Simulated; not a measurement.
## CrGe: which magnetic order is lowest: cost of one run

PBEsol; plane-wave spin-polarised DFT, collinear, default PAW files, self-consistent single point. The cell holds 8 atoms.

input.yaml

```yaml
crystal:
  lattice:
    - [4.767543, 0.0, 0.0]
    - [0.0, 4.767543, 0.0]
    - [0.0, 0.0, 4.767543]
  atoms:
    - { symbol: Cr, position: [0.13713, 0.13713, 0.13713], spin: 2.5 }
    - { symbol: Cr, position: [0.36287, 0.86287, 0.63713], spin: 2.5 }
    - { symbol: Cr, position: [0.63713, 0.36287, 0.86287], spin: -2.5 }
    - { symbol: Cr, position: [0.86287, 0.63713, 0.36287], spin: -2.5 }
    - { symbol: Ge, position: [0.844875, 0.844875, 0.844875] }
    - { symbol: Ge, position: [0.655125, 0.155125, 0.344875] }
    - { symbol: Ge, position: [0.344875, 0.655125, 0.155125] }
    - { symbol: Ge, position: [0.155125, 0.344875, 0.655125] }
magnetization:
  spin_polarized: true
kpoints:
  mp_grid: { grid: [8, 8, 8] }
hamiltonian:
  xc: pbesol
scf:
  occupations: { method: fermi_dirac, width: 0.1 }
  lower_state_search: "off"
checkpoint:
  write: ground.run
  compress: false
  write_wavefunctions: false
  write_every: 100000
```

On the command line:

```
> dft run input.yaml --threads 4 --pin off --max-ram 8192MiB --backend cpu --events-out ev --progress --plain --runs-dir out
```

The cutoff in use is 420 eV. For reference, a run of the same kind (8 atoms, 45 k-points, 74 bands, 2,103 plane waves and two spins; 16 SCF cycles) took 26 s and 0.78 GiB on the same hardware.

Q: Estimate wall time and peak memory on 4 threads of Arm Neoverse V2, shared host.

A cutoff of 420 eV is a sphere of radius 10.5 Å⁻¹, so a cell of 108 Å³ holds about V·G³/6π² = 2,118 plane waves. Symmetry cuts the 8×8×8 mesh from 512 to 170 points. The run has 170 k-points, 74 bands, 2,103 plane waves and two spins. Taking the work of a cycle as k-points × spins × bands × plane waves, that is 3.8 times the reference, or 97 s at the reference's 16 cycles. The run needed 18 SCF cycles, which makes it about 1.8 min. One copy of the wavefunctions takes 0.79 GiB at 16 bytes a coefficient, against 0.21 GiB in the reference; grids, projectors and work arrays come on top. Measured: about 1.9 min, with a peak of 1.9 GiB. The estimate holds within 25 %.

[Logs and program files are shortened in this print: banners, set-up blocks, solver, clock and traceback lines can be left out without a mark of their own.]

[Logs are printed without paths, hosts, clocks, repeated set-up lines and the standing remarks that a program may print on its own settings, such as how far it seeks lower states.]

[Hosts, paths, dates, database ids (printed as entryN), source tags and the programs' standing remarks are cut or masked in the printed files.]

[Where a cell is said to come from a database of computed structures, the database is the Materials Project.]
